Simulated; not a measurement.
# One crystal, many levels of theory: Ba2CeSnO6 (Fm-3m)

Aim: the gap of Ba2CeSnO6 (Fm-3m) at several levels of theory on one structure, with the time that each takes.

Method: density functionals, hybrids and G0W0, plane waves, PAW.

Report form: the programs' logs are mostly left out.

In doubt: a part-filled 4f shell, where there is one, can sit in one of many states (step 5), so energies may not be the lowest and differences between runs may mislead; one-shot GW on d or f shells is unsure (steps 10, 11, 12), so the values of those runs are not to be relied on; masses and optical values from hybrid runs of this build are listed as unsure, which bears on the screening that GW takes from such a start.

**1. The structure**

Symmetry: Fm-3m, No. 225, cubic system. The conventional cell has a = 8.659 Å, b = 8.659 Å, c = 8.659 Å, α = 90.00°, β = 90.00°, γ = 90.00°. Nearest to Ba lie 12 O at 3.06 Å. Nearest to Ce lie 6 O at 2.23 Å. Nearest to Sn lie 6 O at 2.10 Å. O has 1 Sn at 2.10 Å and 1 Ce at 2.23 Å and 4 Ba at 3.06 Å nearest. Farther neighbours and most contacts between anions are not listed.

The cell and positions are those that the Materials Project relaxed with its own functionals (PBE, PBE+U or r2SCAN), kept fixed. Spin-orbit coupling is left out unless a step names it.

The logs state that the PAW files were generated under PBE.

**2. LDA on the 6×6×6 mesh**

This step: DFT, LDA, plane waves, PAW; PAW set soft_1.

The input, input.yaml:

```yaml
crystal:
  lattice:
    - [0.0, 4.32948904, 4.32948904]
    - [4.32948904, 0.0, 4.32948904]
    - [4.32948904, 4.32948904, 0.0]
  atoms:
    - { symbol: Ba, position: [0.25, 0.25, 0.25] }
    - { symbol: Ba, position: [0.75, 0.75, 0.75] }
    - { symbol: Ce, position: [0.0, 0.0, 0.0] }
    - { symbol: Sn, position: [0.5, 0.5, 0.5] }
    - { symbol: O, position: [0.74212518, 0.25787482, 0.25787482] }
    - { symbol: O, position: [0.25787482, 0.74212518, 0.74212518] }
    - { symbol: O, position: [0.25787482, 0.74212518, 0.25787482] }
    - { symbol: O, position: [0.74212518, 0.25787482, 0.74212518] }
    - { symbol: O, position: [0.25787482, 0.25787482, 0.74212518] }
    - { symbol: O, position: [0.74212518, 0.74212518, 0.25787482] }
kpoints:
  mp_grid: { grid: [6, 6, 6] }
  band_path:
    path:
      - [0.0, 0.0, 0.0]
      - [0.5, 0.0, 0.5]
      - [0.625, 0.25, 0.625]
      - [0.375, 0.375, 0.75]
      - [0.5, 0.5, 0.5]
      - [0.5, 0.25, 0.75]
    npoints: 1
hamiltonian:
  xc: lda
  pseudopotentials: { kind: paw, paw: { folder: soft_1 }, xc_functional: pbe }
scf:
  occupations: { method: fixed }
  n_extra_bands: 7
output:
  eigenvalues: true
  forces: true
  stress: true
```

The run is started by

```
$ dft run input.yaml --threads 2 --pin off --max-ram 92160MiB --backend cuda --events-out ev --progress --plain --runs-dir out --devices 1 --max-vram 13GiB
```

Wall time 9.4 s (1 × NVIDIA H100 80GB HBM3 (shared by 6 runs) with 2 threads of AMD EPYC 7R13 (Zen 3), shared host); peak memory 0.95 GiB; 12 s of CPU time.

Numbers from this step:

| Item | Value |
| --- | --- |
| pressure | -8.936 GPa |
| gap | 2.152 eV |
| valence top at | Γ |
| conduction bottom at | L |
| least direct gap | 2.153 eV |

Over mesh and listed points the gap is 2.152 eV, from k = Γ to k = (0.500, 0.500, 0.500). The least direct gap found is 2.153 eV, at k = Γ. The pressure in this cell is -9 GPa; the cell is kept. The program's warnings for this run: metallic iterate.

**3. PBEsol on the 6×6×6 mesh**

This step: DFT, PBEsol, plane waves, PAW; PAW set soft_1.

input.yaml, as its differences from that of step 2:

```diff
@@ -28,3 +28,3 @@
 hamiltonian:
-  xc: lda
+  xc: pbesol
   pseudopotentials: { kind: paw, paw: { folder: soft_1 }, xc_functional: pbe }
```

Wall time 4.2 s (1 × NVIDIA H100 80GB HBM3 (shared by 6 runs) with 2 threads); peak memory 0.99 GiB.

Numbers from this step:

- pressure: -5.443 GPa
- gap: 2.184 eV
- valence top at: Γ
- conduction bottom at: L
- least direct gap: 2.186 eV

Over mesh and listed points the gap is 2.184 eV, from k = Γ to k = (0.500, 0.500, 0.500). The least direct gap found is 2.186 eV, at k = Γ. The pressure in this cell is -5 GPa; the cell is kept. PBEsol against LDA: 2.184 − 2.152 = +0.032 eV, with the same mesh, files and cutoff, and both edges at the same k points.

**4. PBE on the 6×6×6 mesh**

Levels along a band path and on the mesh show where this functional puts the band edges.

This step: DFT, PBE, plane waves, PAW; PAW set soft_1.

input.yaml, as its differences from that of step 3:

```diff
@@ -20,14 +20,10 @@
     path:
-      - [0.0, 0.0, 0.0]
-      - [0.5, 0.0, 0.5]
-      - [0.625, 0.25, 0.625]
-      - [0.375, 0.375, 0.75]
-      - [0.5, 0.5, 0.5]
-      - [0.5, 0.25, 0.75]
-    npoints: 1
+      - [[0.0, 0.0, 0.0], [0.5, 0.0, 0.5], [0.625, 0.25, 0.625]]
+      - [[0.375, 0.375, 0.75], [0.0, 0.0, 0.0], [0.5, 0.5, 0.5], [0.5, 0.25, 0.75], [0.5, 0.0, 0.5]]
+    npoints: 10
 hamiltonian:
-  xc: pbesol
-  pseudopotentials: { kind: paw, paw: { folder: soft_1 }, xc_functional: pbe }
+  xc: pbe
+  pseudopotentials: { kind: paw, paw: { folder: soft_1 } }
 scf:
-  occupations: { method: fixed }
+  occupations: { method: fermi_dirac, width: 0.02 }
   n_extra_bands: 7
@@ -37 +33,5 @@
   stress: true
+  write_density: true
+  write_potential: true
+  elf: true
+  volumetric_format: npy
```

It took 11 s on 1 × NVIDIA H100 80GB HBM3 (shared by 6 runs) with 2 threads; peak memory 1 GiB.

This step gave:

```
pressure             : -0.7621 GPa
gap                  : 2.187 eV
valence top at       : Γ
conduction bottom at : L
least direct gap     : 2.189 eV
```

Over mesh and path the gap is 2.187 eV, from k = Γ to k = (0.500, 0.500, 0.500). The least direct gap found is 2.189 eV, at k = Γ. PBE against PBEsol: 2.187 − 2.184 = +0.003 eV, with the same mesh, files and cutoff, and both edges at the same k points.

**5. PBE+SOC on the 6×6×6 mesh**

This run has two-component orbitals with spin-orbit coupling.

This step: DFT, PBE with spin-orbit coupling, plane waves, PAW; PAW set soft_1.

input.yaml, as its differences from that of step 4:

```diff
@@ -20,11 +20,18 @@
     path:
-      - [[0.0, 0.0, 0.0], [0.5, 0.0, 0.5], [0.625, 0.25, 0.625]]
-      - [[0.375, 0.375, 0.75], [0.0, 0.0, 0.0], [0.5, 0.5, 0.5], [0.5, 0.25, 0.75], [0.5, 0.0, 0.5]]
-    npoints: 10
+      - [0.0, 0.0, 0.0]
+      - [0.5, 0.0, 0.5]
+      - [0.625, 0.25, 0.625]
+      - [0.375, 0.375, 0.75]
+      - [0.5, 0.5, 0.5]
+      - [0.5, 0.25, 0.75]
+    npoints: 1
 hamiltonian:
   xc: pbe
-  pseudopotentials: { kind: paw, paw: { folder: soft_1 } }
+  pseudopotentials: { kind: paw_fr, paw: { folder: soft_1 } }
 scf:
-  occupations: { method: fermi_dirac, width: 0.02 }
-  n_extra_bands: 7
+  occupations: { method: fixed }
+  n_extra_bands: 14
+magnetization:
+  noncollinear: true
+  spin_orbit: true
 output:
@@ -33,5 +40 @@
   stress: true
-  write_density: true
-  write_potential: true
-  elf: true
-  volumetric_format: npy
```

Wall time 14 s (1 × NVIDIA H100 80GB HBM3 (shared by 6 runs) with 2 threads); peak memory 1.2 GiB.

Numbers from this step:

| Quantity | Value |
| --- | --- |
| pressure | -0.8076 GPa |
| gap | 2.122 eV |
| valence top at | Γ |
| conduction bottom at | X |
| least direct gap | 2.131 eV |

Over mesh and listed points the gap is 2.122 eV, from k = Γ to k = (0.500, 0.000, 0.500). The least direct gap found is 2.131 eV, at k = Γ. PBE+SOC against PBE: 2.122 − 2.187 = −0.065 eV. Mesh, set of files and cutoff are the same, but the conduction bottom lies at another k point, so this need not be the shift of one pair of states. The spin-orbit run sees mesh and listed points alone, so its gap is an upper bound: the coupling can move an edge off these points, and the change over the zone, its sign included where it is small, is not known.

**6. r2SCAN on the 6×6×6 mesh**

r2SCAN is a meta-GGA: it depends on the kinetic-energy density as well as on the density and its gradient.

This step: DFT, r2SCAN, plane waves, PAW; PAW set soft_1.

input.yaml, as its differences from that of step 5:

```diff
@@ -28,10 +28,7 @@
 hamiltonian:
-  xc: pbe
-  pseudopotentials: { kind: paw_fr, paw: { folder: soft_1 } }
+  xc: r2scan
+  pseudopotentials: { kind: paw, paw: { folder: soft_1 } }
 scf:
   occupations: { method: fixed }
-  n_extra_bands: 14
-magnetization:
-  noncollinear: true
-  spin_orbit: true
+  n_extra_bands: 7
 output:
```

It took 11 s on 1 × NVIDIA H100 80GB HBM3 (shared by 6 runs) with 2 threads; peak memory 1.2 GiB.

This step gave:

```
pressure             : -4.011 GPa
gap                  : 2.480 eV
valence top at       : Γ
conduction bottom at : L
least direct gap     : 2.482 eV
```

Over mesh and listed points the gap is 2.480 eV, from k = Γ to k = (0.500, 0.500, 0.500). The least direct gap found is 2.482 eV, at k = Γ. The pressure in this cell is -4 GPa; the cell is kept. r2SCAN against PBE: 2.480 − 2.187 = +0.293 eV. The runs also differ in plane-wave cutoff (420 eV and 500 eV), so how much of this comes from the functional alone is not known.

**7. HSE06 on the 4×4×4 mesh**

HSE06 mixes in a quarter of exact exchange at short range.

This step: DFT, HSE06, plane waves, PAW; PAW set soft_1.

input.yaml, as its differences from that of step 6:

```diff
@@ -17,3 +17,3 @@
 kpoints:
-  mp_grid: { grid: [6, 6, 6] }
+  mp_grid: { grid: [4, 4, 4] }
   band_path:
@@ -28,3 +28,3 @@
 hamiltonian:
-  xc: r2scan
+  xc: hse06
   pseudopotentials: { kind: paw, paw: { folder: soft_1 } }
@@ -35,3 +35 @@
   eigenvalues: true
-  forces: true
-  stress: true
```

Elapsed: 46 s, on 1 × NVIDIA H100 80GB HBM3 (shared by 6 runs) with 2 threads; peak memory 1.5 GiB; 68 s of CPU time.

This step gave:

* gap: 4.145 eV
* valence top at: Γ
* conduction bottom at: L
* least direct gap: 4.158 eV
* exact-exchange fraction: 0.25

Over mesh and listed points the gap is 4.145 eV, from k = Γ to k = (0.500, 0.500, 0.500). The least direct gap found is 4.158 eV, at k = Γ. HSE06 against PBE: 4.145 − 2.187 = +1.958 eV. The runs also differ in mesh (6×6×6 and 4×4×4), so how much of this comes from the functional alone is not known.

**8. PBE0 on the 4×4×4 mesh**

PBE0 mixes in a quarter of exact exchange at all distances.

This step: DFT, PBE0, plane waves, PAW; PAW set soft_1.

input.yaml, as its differences from that of step 7:

```diff
@@ -28,3 +28,3 @@
 hamiltonian:
-  xc: hse06
+  xc: pbe0
   pseudopotentials: { kind: paw, paw: { folder: soft_1 } }
```

It took 44 s on 1 × NVIDIA H100 80GB HBM3 (shared by 6 runs) with 2 threads; peak memory 1.5 GiB.

This step gave:

```
gap                     : 4.917 eV
valence top at          : Γ
conduction bottom at    : L
least direct gap        : 4.938 eV
exact-exchange fraction : 0.25
```

Over mesh and listed points the gap is 4.917 eV, from k = Γ to k = (0.500, 0.500, 0.500). The least direct gap found is 4.938 eV, at k = Γ. PBE0 against HSE06: 4.917 − 4.145 = +0.772 eV, with the same mesh, files and cutoff, and both edges at the same k points.

**9. DDH-PBE0 on the 4×4×4 mesh**

The input asks for a share of exact exchange of one over the crystal's ε∞, which the program works out first.

This step: DFT, dielectric-dependent PBE0 (fraction 1/eps_inf of PBE), plane waves, PAW; PAW set soft_1.

input.yaml, as its differences from that of step 8:

```diff
@@ -16,2 +16,3 @@
     - { symbol: O, position: [0.74212518, 0.74212518, 0.25787482] }
+  host: atoms
 kpoints:
@@ -28,3 +29,6 @@
 hamiltonian:
-  xc: pbe0
+  xc:
+    exchange: pbe
+    correlation: pbe
+    exx: { coeff: inverse_dielectric }
   pseudopotentials: { kind: paw, paw: { folder: soft_1 } }
@@ -35 +39,5 @@
   eigenvalues: true
+  write_density: true
+  write_potential: true
+  elf: true
+  volumetric_format: npy
```

Wall time 74 s (1 × NVIDIA H100 80GB HBM3 (shared by 6 runs) with 2 threads); peak memory 1.7 GiB; 1.9 min of CPU time.

Numbers from this step:

* gap: 4.363 eV
* valence top at: Γ
* conduction bottom at: L
* least direct gap: 4.368 eV
* exact-exchange fraction: 0.2008

Over mesh and listed points the gap is 4.363 eV, from k = Γ to k = (0.500, 0.500, 0.500). The least direct gap found is 4.368 eV, at k = Γ. DDH-PBE0 against PBE0: 4.363 − 4.917 = −0.554 eV, with the same mesh, files and cutoff, and both edges at the same k points.

**10. G0W0@PBE, 4×4×4 mesh, 890 empty bands, screening to 180 eV, PAW set soft_1 files**

G0W0 replaces the xc potential by a self-energy built once from the orbitals of the start. Levels are corrected in the window of bands that the input names, at points of the mesh.

This step: G0W0 on PBE, plane waves, PAW; PAW set soft_1.

The input, input.yaml:

```yaml
crystal:
  lattice:
    - [0.0, 4.32948904, 4.32948904]
    - [4.32948904, 0.0, 4.32948904]
    - [4.32948904, 4.32948904, 0.0]
  atoms:
    - { symbol: Ba, position: [0.25, 0.25, 0.25] }
    - { symbol: Ba, position: [0.75, 0.75, 0.75] }
    - { symbol: Ce, position: [0.0, 0.0, 0.0] }
    - { symbol: Sn, position: [0.5, 0.5, 0.5] }
    - { symbol: O, position: [0.74212518, 0.25787482, 0.25787482] }
    - { symbol: O, position: [0.25787482, 0.74212518, 0.74212518] }
    - { symbol: O, position: [0.25787482, 0.74212518, 0.25787482] }
    - { symbol: O, position: [0.74212518, 0.25787482, 0.74212518] }
    - { symbol: O, position: [0.25787482, 0.25787482, 0.74212518] }
    - { symbol: O, position: [0.74212518, 0.74212518, 0.25787482] }
kpoints:
  mp_grid: { grid: [4, 4, 4] }
hamiltonian:
  xc: pbe
  pseudopotentials: { kind: paw, paw: { folder: soft_1 } }
scf:
  occupations: { method: fixed }
gw:
  n_empty_bands: 890
  ecut_chi: 180.0
  qp_bands: [v3, c3]
  qp_kpoints: band_edges
  screening: { model: contour_deformation }
```

It took 55 s on 1 × NVIDIA H100 80GB HBM3 (shared by 6 runs) with 2 threads; peak memory 2.7 GiB; 84 s of CPU time.

Numbers from this step:

- bands summed: 931
- RPA ε∞ on this mesh (eigenvalues): 4.764, 4.764, 4.764
- plane waves in the screening matrix: 893
- G0W0 gap over the corrected points: 4.717 eV
- k of the valence top: 0, 0.25, -0.25
- k of the conduction bottom: 0, 0, -0.5
- starting gap on the mesh: 2.187 eV
- Z at the valence top: 0.7252
- Z at the conduction bottom: 0.5724
- least direct G0W0 gap over the corrected points: 4.721 eV

Over all 8 irreducible mesh points the G0W0 gap is 4.717 eV, from k = (0.000, 0.250, -0.250) to k = (0.000, 0.000, -0.500). The PBE gap of this run on the mesh is 2.187 eV. Other states bound it: the two that bound the G0W0 gap lie 2.350 eV apart in PBE, so state for state the correction is 4.717 − 2.350 = +2.367 eV, while gap against gap it is 4.717 − 2.187 = +2.530 eV. The program marks 24 of the 48 corrected levels as in doubt (Z under floor, energies apart), among them the conduction bottom.

**11. G0W0@HSE06, 4×4×4 mesh, 890 empty bands, screening to 180 eV, PAW set soft_1 files**

This step: G0W0 on HSE06, plane waves, PAW; PAW set soft_1.

input.yaml, as its differences from that of step 10:

```diff
@@ -19,3 +19,3 @@
 hamiltonian:
-  xc: pbe
+  xc: hse06
   pseudopotentials: { kind: paw, paw: { folder: soft_1 } }
```

Run time: 2.5 min. Hardware: 1 × NVIDIA H100 80GB HBM3 (shared by 6 runs) with 2 threads; peak memory 2.8 GiB.

Numbers from this step:

| Property | Result |
| --- | --- |
| bands summed | 931 |
| RPA ε∞ on this mesh (eigenvalues) | 3.671, 3.671, 3.671 |
| plane waves in the screening matrix | 893 |
| G0W0 gap over the corrected points | 5.485 eV |
| k of the valence top | 0, 0, 0 |
| k of the conduction bottom | 0, -0.5, -0.5 |
| starting gap on the mesh | 4.145 eV |
| Z at the valence top | 0.7655 |
| Z at the conduction bottom | 0.6480 |
| least direct G0W0 gap over the corrected points | 5.492 eV |

Over all 8 irreducible mesh points the G0W0 gap is 5.485 eV, from k = Γ to k = (0.000, -0.500, -0.500). The HSE06 gap of this run on the mesh is 4.145 eV. Other states bound it: the two that bound the G0W0 gap lie 4.153 eV apart in HSE06, so state for state the correction is 5.485 − 4.153 = +1.332 eV, while gap against gap it is 5.485 − 4.145 = +1.340 eV. G0W0@HSE06 against G0W0@PBE with 931 bands: 5.485 − 4.717 = +0.768 eV. Mesh, set of files and cutoffs are the same, but the valence top and conduction bottom lie at other k points, so this need not be the shift of one pair of states. The program doubts an edge level of G0W0@PBE with 931 bands (4×4×4, soft_1 PAW).

**12. G0W0@PBEsol, 4×4×4 mesh, 890 empty bands, screening to 180 eV, PAW set soft_1 files**

This step: G0W0 on PBEsol, plane waves, PAW; PAW set soft_1.

input.yaml, as its differences from that of step 11:

```diff
@@ -19,4 +19,4 @@
 hamiltonian:
-  xc: hse06
-  pseudopotentials: { kind: paw, paw: { folder: soft_1 } }
+  xc: pbesol
+  pseudopotentials: { kind: paw, paw: { folder: soft_1 }, xc_functional: pbe }
 scf:
```

Elapsed: 75 s, on 1 × NVIDIA H100 80GB HBM3 (shared by 6 runs) with 2 threads; peak memory 2.7 GiB.

Numbers from this step:

| Quantity | Value |
| --- | --- |
| bands summed | 931 |
| RPA ε∞ on this mesh (eigenvalues) | 4.852, 4.852, 4.852 |
| plane waves in the screening matrix | 893 |
| G0W0 gap over the corrected points | 4.766 eV |
| k of the valence top | 0, 0.25, -0.25 |
| k of the conduction bottom | 0, 0, -0.5 |
| starting gap on the mesh | 2.184 eV |
| Z at the valence top | 0.7256 |
| Z at the conduction bottom | 0.5733 |
| least direct G0W0 gap over the corrected points | 4.770 eV |

Over all 8 irreducible mesh points the G0W0 gap is 4.766 eV, from k = (0.000, 0.250, -0.250) to k = (0.000, 0.000, -0.500). The PBEsol gap of this run on the mesh is 2.184 eV. Other states bound it: the two that bound the G0W0 gap lie 2.350 eV apart in PBEsol, so state for state the correction is 4.766 − 2.350 = +2.416 eV, while gap against gap it is 4.766 − 2.184 = +2.582 eV. G0W0@PBEsol against G0W0@PBE with 931 bands: 4.766 − 4.717 = +0.049 eV, with the same mesh, files and cutoffs, and both edges at the same k points. The program doubts an edge level of G0W0@PBE with 931 bands (4×4×4, soft_1 PAW). The program doubts an edge level of G0W0@PBEsol with 931 bands (4×4×4, soft_1 PAW). The program's warnings for this run: eigensolver not converged. The program marks 24 of the 48 corrected levels as in doubt (Z under floor, energies apart), among them the conduction bottom.

[end of part 1 of 2]

[Paths, hosts, dates, memory and timing lines, banners, echoed tables and standing remarks are left out of the program output.]

[Logs are printed without paths, hosts, clocks, repeated set-up lines and the standing remarks that a program may print on its own settings, such as how far it seeks lower states.]

[Runs of the session that timed out or met a known fault of the program may be left out.]

[Cells called generated may have been cut or substituted from an entry of the Crystallography Open Database or the Materials Project.]

[Hosts, paths, dates, database ids (printed as entryN), source tags and the programs' standing remarks are cut or masked in the printed files.]

[Where an RPA ε∞ is given, it is that of the G0W0 mesh and is not shown converged in it. Names of k-points follow the symmetry that the program found, which can be lower than the space group named. Band edges on a path are those of the sampled points; other points can move an edge, and change direct to indirect where valleys lie close.]

[Hybrid gaps are those of their k-mesh and are not shown converged in it.]
